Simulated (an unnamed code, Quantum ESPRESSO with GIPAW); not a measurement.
# RbHO: relaxing the structure ahead of an NMR calculation, part 2 of 2

Aim: relax the atoms of RbHO and see how far that moves its NMR shieldings.

DFT, PBE, plane-wave PAW (pslibrary 1.0.0 recipes), relaxation.

So far. Step 2 (A first single point): At this level the gap is 3.33 eV on the k-mesh of the self-consistent run, which can miss the band edges.

## Step 3: Relaxing the atoms

The free atoms are relaxed at fixed cell.

File relax.in:

```
&control
  calculation = 'relax'
  prefix = 'x'
  outdir = './tmp/'
  pseudo_dir = './'
  nstep = 50
  forc_conv_thr = 6.0d-04
  etot_conv_thr = 1.0d-05
/
&system
  ibrav = 0
  nat = 6
  ntyp = 3
  ecutwfc = 50
  ecutrho = 330
  nbnd = 16
/
&electrons
  conv_thr = 1.0d-08
  mixing_beta = 0.7
  electron_maxstep = 100
/
&ions
/
ATOMIC_SPECIES
  Rb 85.468 Rb.pbe-spn-kjpaw_psl.1.0.0-gipaw.UPF
  O 15.999 O.pbe-n-kjpaw_psl.1.0.0-gipaw.UPF
  H 1.008 H.pbe-kjpaw_psl.1.0.0-gipaw.UPF
CELL_PARAMETERS angstrom
  4.17235912 0.00000000 0.00000000
  0.00000000 4.15620205 0.00000000
  -1.45568187 0.00000000 5.77172594
ATOMIC_POSITIONS crystal
  Rb 0.82666324 0.75000000 0.71171869
  Rb 0.17333676 0.25000000 0.28828131
  O 0.67095847 0.75000000 0.23010741
  O 0.32904153 0.25000000 0.76989259
  H 0.52215110 0.75000000 0.07765031
  H 0.47784890 0.25000000 0.92234969
K_POINTS automatic
  4 3 3 0 0 0
```

On the command line:

```bash
mpirun -np 2 pw.x -nk 2 -in relax.in > relax.out
```

Output:

```text
using ibrav=0 with symmetry is DISCOURAGED, use correct ibrav instead

     bravais-lattice index     =            0
     lattice parameter (alat)  =       7.8846  a.u.
     unit-cell volume          =     675.4305 (a.u.)^3
     number of atoms/cell      =            6
     number of atomic types    =            3
     number of electrons       =        32.00
     number of Kohn-Sham states=           16
     kinetic-energy cutoff     =      50.0000  Ry
     charge density cutoff     =     330.0000  Ry
     scf convergence threshold =      1.0E-08
     mixing beta               =       0.7000
     number of iterations used =            8  plain     mixing
     energy convergence thresh.=      1.0E-05
     force convergence thresh. =      6.0E-04
     Exchange-correlation= SLA-PW-PBX-PBC
                           (   1   4   3   4   0   0   0)
     nstep                     =           50

     celldm(1)=   7.884616  celldm(2)=   0.000000  celldm(3)=   0.000000
     celldm(4)=   0.000000  celldm(5)=   0.000000  celldm(6)=   0.000000

     crystal axes: (cart. coord. in units of alat)
               a(1) = (   1.000000   0.000000   0.000000 )
               a(2) = (   0.000000   0.996128   0.000000 )
               a(3) = (  -0.348887   0.000000   1.383324 )

     reciprocal axes: (cart. coord. in units 2 pi/alat)
               b(1) = (  1.000000 -0.000000  0.252209 )
               b(2) = (  0.000000  1.003887 -0.000000 )
               b(3) = (  0.000000  0.000000  0.722896 )

     PseudoPot. # 1 for Rb read from file:
     ./Rb.pbe-spn-kjpaw_psl.1.0.0-gipaw.UPF

     PseudoPot. # 2 for O  read from file:
     ./O.pbe-n-kjpaw_psl.1.0.0-gipaw.UPF

     PseudoPot. # 3 for H  read from file:
     ./H.pbe-kjpaw_psl.1.0.0-gipaw.UPF

     atomic species   valence    mass     pseudopotential
     Rb                9.00    85.46800     Rb( 1.00)
     O                 6.00    15.99900     O ( 1.00)
     H                 1.00     1.00800     H ( 1.00)

      4 Sym. Ops., with inversion, found ( 2 have fractional translation)

   Cartesian axes

     site n.     atom                  positions (alat units)
         1        Rb     tau(   1) = (   0.5783538   0.7470957   0.9845378  )
         2        Rb     tau(   2) = (   0.0727592   0.2490319   0.3987866  )
         3        O      tau(   3) = (   0.5906770   0.7470957   0.3183132  )
         4        O      tau(   4) = (   0.0604360   0.2490319   1.0650112  )
         5        H      tau(   5) = (   0.4950599   0.7470957   0.1074156  )
         6        H      tau(   6) = (   0.1560531   0.2490319   1.2759088  )

     number of k points=    14
                       cart. coord. in units 2pi/alat
        k(    1) = (   0.0000000   0.0000000   0.0000000), wk =   0.0555556
        k(    2) = (   0.0000000   0.0000000   0.2409654), wk =   0.1111111
        k(    3) = (   0.0000000   0.3346292   0.0000000), wk =   0.1111111
        k(    4) = (   0.0000000   0.3346292   0.2409654), wk =   0.2222222
        k(    5) = (   0.2500000   0.0000000   0.0630523), wk =   0.1111111
        k(    6) = (   0.2500000   0.0000000   0.3040177), wk =   0.1111111
        k(    7) = (   0.2500000   0.0000000  -0.1779131), wk =   0.1111111
        k(    8) = (   0.2500000   0.3346292   0.0630523), wk =   0.2222222
        k(    9) = (   0.2500000   0.3346292   0.3040177), wk =   0.2222222
        k(   10) = (   0.2500000   0.3346292  -0.1779131), wk =   0.2222222
        k(   11) = (  -0.5000000   0.0000000  -0.1261046), wk =   0.0555556
        k(   12) = (  -0.5000000   0.0000000   0.1148609), wk =   0.1111111
        k(   13) = (  -0.5000000   0.3346292  -0.1261046), wk =   0.1111111
        k(   14) = (  -0.5000000   0.3346292   0.1148609), wk =   0.2222222

     Dense  grid:    68343 G-vectors     FFT dimensions: (  45,  48,  72)

     Smooth grid:    32281 G-vectors     FFT dimensions: (  36,  36,  54)

     Check: negative core charge=   -0.000003

     Initial potential from superposition of free atoms

     starting charge      31.9543, renormalised to      32.0000
     Starting wfcs are   26 randomized atomic wfcs

     Self-consistent Calculation

     iteration #  1     ecut=    50.00 Ry     beta= 0.70
     Davidson diagonalization with overlap
     ethr =  1.00E-02,  avg # of iterations =  2.0

     total energy              =    -564.91896048 Ry
     estimated scf accuracy    <       1.48714862 Ry

     iteration #  2     ecut=    50.00 Ry     beta= 0.70
     Davidson diagonalization with overlap
     ethr =  4.65E-03,  avg # of iterations =  5.0

     total energy              =    -565.29628685 Ry
     estimated scf accuracy    <       2.79783582 Ry

     iteration #  3     ecut=    50.00 Ry     beta= 0.70
     Davidson diagonalization with overlap
     ethr =  4.65E-03,  avg # of iterations =  4.5

     total energy              =    -565.68943916 Ry
     estimated scf accuracy    <       0.05727876 Ry

     iteration #  4     ecut=    50.00 Ry     beta= 0.70
     Davidson diagonalization with overlap
     ethr =  1.79E-04,  avg # of iterations =  5.7

     total energy              =    -565.77148557 Ry
     estimated scf accuracy    <       0.04511236 Ry

     iteration #  5     ecut=    50.00 Ry     beta= 0.70
     Davidson diagonalization with overlap
[...]
Diagonalizing with lowered threshold

[...]
End of self-consistent calculation
     [one-electron energies left out]

!    total energy              =    -565.76564064 Ry
     total all-electron energy =    -12228.546696 Ry
[...]
The total energy is the sum of the following terms:
     one-electron contribution =     -47.29576117 Ry
     hartree contribution      =      39.42157003 Ry
     xc contribution           =     -55.25081838 Ry
     ewald contribution        =    -119.36374480 Ry
     one-center paw contrib.   =    -383.27688631 Ry

     convergence has been achieved in   9 iterations

     Forces acting on atoms (cartesian axes, Ry/au):

[...]
Total force =     0.001514     Total SCF correction =     0.000011
     Energy error            =      4.3E-06 Ry
     Gradient error          =      6.9E-04 Ry/Bohr

     number of scf cycles    =   6
     number of bfgs steps    =   4

     energy             old  =    -565.7656363668 Ry
     energy             new  =    -565.7656406399 Ry

     CASE: energy            _new < energy            _old

     new trust radius        =       0.0019983864 bohr
     new conv_thr            =            1.0E-10 Ry

ATOMIC_POSITIONS (crystal)
[...]
XML data file
     NEW-OLD atomic charge density approx. for the potential

     Check: negative core charge=   -0.000003

     Self-consistent Calculation

[...]
Threshold (ethr) on eigenvalues was too large:
     Diagonalizing with lowered threshold

[...]
End of self-consistent calculation
     [one-electron energies left out]

!    total energy              =    -565.76564658 Ry
     total all-electron energy =    -12228.546702 Ry
[...]
The total energy is the sum of the following terms:
     one-electron contribution =     -47.30021131 Ry
     hartree contribution      =      39.42400274 Ry
     xc contribution           =     -55.25101934 Ry
     ewald contribution        =    -119.36152154 Ry
     one-center paw contrib.   =    -383.27689713 Ry

     convergence has been achieved in   8 iterations

     Forces acting on atoms (cartesian axes, Ry/au):

[...]
Total force =     0.001400     Total SCF correction =     0.000010
     Energy error            =      5.9E-06 Ry
     Gradient error          =      6.5E-04 Ry/Bohr

     number of scf cycles    =   7
     number of bfgs steps    =   5

     energy             old  =    -565.7656406399 Ry
     energy             new  =    -565.7656465805 Ry

     CASE: energy            _new < energy            _old

     new trust radius        =       0.0029975796 bohr
     new conv_thr            =            1.0E-10 Ry

ATOMIC_POSITIONS (crystal)
[...]
XML data file
     NEW-OLD atomic charge density approx. for the potential

     Check: negative core charge=   -0.000003

     Self-consistent Calculation

[...]
Threshold (ethr) on eigenvalues was too large:
     Diagonalizing with lowered threshold

[...]
total energy              =    -565.76565451 Ry
[...]
iteration #  5     ecut=    50.00 Ry     beta= 0.70
     Davidson diagonalization with overlap
     ethr =  7.38E-11,  avg # of iterations =  5.1

     total energy              =    -565.76565452 Ry
     estimated scf accuracy    <       0.00000003 Ry

     iteration #  6     ecut=    50.00 Ry     beta= 0.70
     Davidson diagonalization with overlap
     ethr =  7.38E-11,  avg # of iterations =  1.7

     total energy              =    -565.76565451 Ry
     estimated scf accuracy    <          8.3E-09 Ry

     iteration #  7     ecut=    50.00 Ry     beta= 0.70
     Davidson diagonalization with overlap
     ethr =  2.60E-11,  avg # of iterations =  4.9

     total energy              =    -565.76565452 Ry
     estimated scf accuracy    <       0.00000002 Ry

     iteration #  8     ecut=    50.00 Ry     beta= 0.70
     Davidson diagonalization with overlap
     ethr =  2.60E-11,  avg # of iterations =  1.0

     total energy              =    -565.76565452 Ry
     estimated scf accuracy    <          8.6E-09 Ry

     iteration #  9     ecut=    50.00 Ry     beta= 0.70
     Davidson diagonalization with overlap
     ethr =  2.60E-11,  avg # of iterations =  3.6

     End of self-consistent calculation
     [one-electron energies left out]

!    total energy              =    -565.76565452 Ry
     total all-electron energy =    -12228.546710 Ry
     estimated scf accuracy    <          3.3E-11 Ry

     The total energy is the sum of the following terms:
     one-electron contribution =     -47.30685542 Ry
     hartree contribution      =      39.42753195 Ry
     xc contribution           =     -55.25128261 Ry
     ewald contribution        =    -119.35813702 Ry
     one-center paw contrib.   =    -383.27691141 Ry

     convergence has been achieved in   9 iterations

     Forces acting on atoms (cartesian axes, Ry/au):

[...]
atom    2 type  1   force =    -0.00012995    0.00000000   -0.00012857
     atom    3 type  2   force =     0.00045630    0.00000000    0.00036573
     atom    4 type  2   force =    -0.00045630    0.00000000   -0.00036573
     atom    5 type  3   force =     0.00021992   -0.00000000    0.00057243
     atom    6 type  3   force =    -0.00021992   -0.00000000   -0.00057243

     Total force =     0.001226     Total SCF correction =     0.000010
     Energy error            =      7.9E-06 Ry
     Gradient error          =      5.7E-04 Ry/Bohr

     bfgs converged in   8 scf cycles and   6 bfgs steps
     (criteria: energy <  1.0E-05 Ry, force <  6.0E-04 Ry/Bohr)

     End of BFGS Geometry Optimization

     Final energy             =    -565.7656545208 Ry

     File ./tmp/x.bfgs deleted, as requested
Begin final coordinates

ATOMIC_POSITIONS (crystal)
[...]
Rb               0.1728318687        0.2500000000        0.2881141685
O                0.6724543929        0.7500000000        0.2311534725
O                0.3275456071        0.2500000000        0.7688465275
H                0.5222385934        0.7500000000        0.0778190064
H                0.4777614066        0.2500000000        0.9221809936
End final coordinates

     XML data file, charge density, pseudopotentials, collected wavefunctions

   JOB DONE.
```

Step by step:

```csv
step,energy less that of the first step (eV),largest force (eV/Å)
1,0.0000,0.3484
2,0.0000,0.3307
3,-0.0021,0.0234
4,-0.0022,0.0209
5,-0.0022,0.0201
6,-0.0023,0.0190
7,-0.0024,0.0178
8,-0.0025,0.0158
```

The relaxed structure:

```xyz
6
Lattice="4.1724 0.0000 0.0000 0.0000 4.1562 0.0000 -1.4557 0.0000 5.7717" Properties=species:S:1:pos:R:3 pbc="T T T"
Rb    2.4150    3.1172    4.1088
Rb    0.3017    1.0391    1.6629
O     2.4692    3.1172    1.3342
O     0.2474    1.0391    4.4376
H     2.0657    3.1172    0.4491
H     0.6510    1.0391    5.3226
```

The relaxation ends 0.4 meV an atom lower, with a largest force of 0.016 eV/Å.

## Step 4: Shieldings on the relaxed structure

The current that a uniform magnetic field induces gives the shielding at each nucleus.

pw.x and gipaw.x (a patched development version of Quantum ESPRESSO), PBE, 55 Ry, mesh 4×4×3.

File nmr.in:

```
&inputgipaw
  job = 'nmr'
  prefix = 'x'
  tmp_dir = './tmp/'
  restart_mode = 'from_scratch'
  verbosity = 'low'
  q_gipaw = 0.01
  spline_ps = .true.
  conv_threshold = 1.0d-14
  use_nmr_macroscopic_shape = .true.
  pawproj(1) = .true.
  pawproj(2) = .true.
  pawproj(3) = .true.
/
```

On the command line:

```bash
mpirun -np 2 gipaw.x -in nmr.in > nmr.out
```

Output:

```text
[banner, memory and clock lines left out]
[a note of our patched build left out]

     Parallelizing q-star over 1 images

     IMPORTANT: XC functional enforced from input :
     Exchange-correlation= PBE
                           (   1   4   3   4   0   0   0)
     Any further DFT definition will be discarded
     Please, verify this is what you really want

     Check: negative core charge=   -0.000003
[...]
projs nearly linearly dependent: l=0  n1,n2= 1, 2  s=  0.99581283
[...]
projs nearly linearly dependent: l=0  n1,n2= 1, 2  s=  0.99968852
[...]
alpha_pv=     50.0893 eV

     spline_ps is .false., expect some extrapolation errors

     q-space interpolation up to    66.00 Rydberg

     GIPAW job: nmr
     NMR macroscopic correction: yes
             0.6667          0.0000          0.0000
             0.0000          0.6667          0.0000
             0.0000          0.0000          0.6667
[...]
Computing the magnetic susceptibility     isolve=0    ethr=  0.1000E-13
     Starting from scratch
[...]
Atom  5  H   pos: (  0.495089  0.747096  0.107649)  para_lq sigma:           0.00
[...]
Atom  6  H   pos: (  0.156024  0.249032  1.275675)  para_lq sigma:           0.00
[...]
Total NMR chemical shifts in ppm: ---------------------------------------
     (adopting the Simpson convention for anisotropy and asymmetry)-----------

     Atom  1  Rb  pos: (  0.578800  0.747096  0.984769)  Total sigma:        3009.82
[...]
Rb      1    anisotropy:    -37.77    eta:    0.8958
[...]
Atom  2  Rb  pos: (  0.072313  0.249032  0.398555)  Total sigma:        3009.82
[...]
Atom  3  O   pos: (  0.591808  0.747096  0.319760)  Total sigma:         164.65
[...]
O       3    anisotropy:    -51.43    eta:    0.4892
[...]
Atom  4  O   pos: (  0.059305  0.249032  1.063564)  Total sigma:         164.65
[...]
Atom  5  H   pos: (  0.495089  0.747096  0.107649)  Total sigma:          32.84
[...]
H       5    anisotropy:      9.38    eta:    0.0685
[...]
Atom  6  H   pos: (  0.156024  0.249032  1.275675)  Total sigma:          32.84
[...]
```

Before and after, with the shape term (8.3 ppm in this log) taken off:

```
site  atom no.  mean bond before (Å)  after (Å)  σ_iso before (ppm)  after (ppm)
  Rb         1                 2.990      2.990              3003.0       3001.5
   O         3                 2.701      2.701               159.8        156.4
   H         5                 0.966      0.973               24.65        24.55
```

## Step 5: Outcome

```
σ_iso of Rb : 3002 ppm
σ_iso of O  : 156.4 ppm
σ_iso of H  : 24.55 ppm
```

The largest change of shielding is -3.4 ppm, on O. The largest move of an atom is 0.008 Å in the cell's frame. The scalar-relativistic files are used with non-relativistic response operators, which weighs most on the heavy atoms' own shieldings. Hydrogen's values are less sure: spans of ¹H carry errors of some ppm on PAW files, the bulk susceptibility matters on its narrow scale, and it is treated as a fixed classical nucleus at 0 K. In PBE checks against another PAW code, field gradients made this way came out 2 to 6 % larger on O (three silicas and corundum) and 10 % smaller on Al (corundum alone). This build of gipaw.x prints that it is not audited and that its numbers are no references by themselves. The session's other runs are not shown; 1 of its 18 runs failed.

[Banner, clock, file and message-heading lines were taken out of the pw.x and gipaw.x logs.]

[Logs are printed without paths, hosts, clocks, repeated set-up lines and the standing remarks that a program may print on its own settings, such as how far it seeks lower states.]

[Hosts, paths, dates, database ids (printed as entryN), source tags and the programs' standing remarks are cut or masked in the printed files.]

[This study's Quantum ESPRESSO runs used a patched development version (8.0dev).]
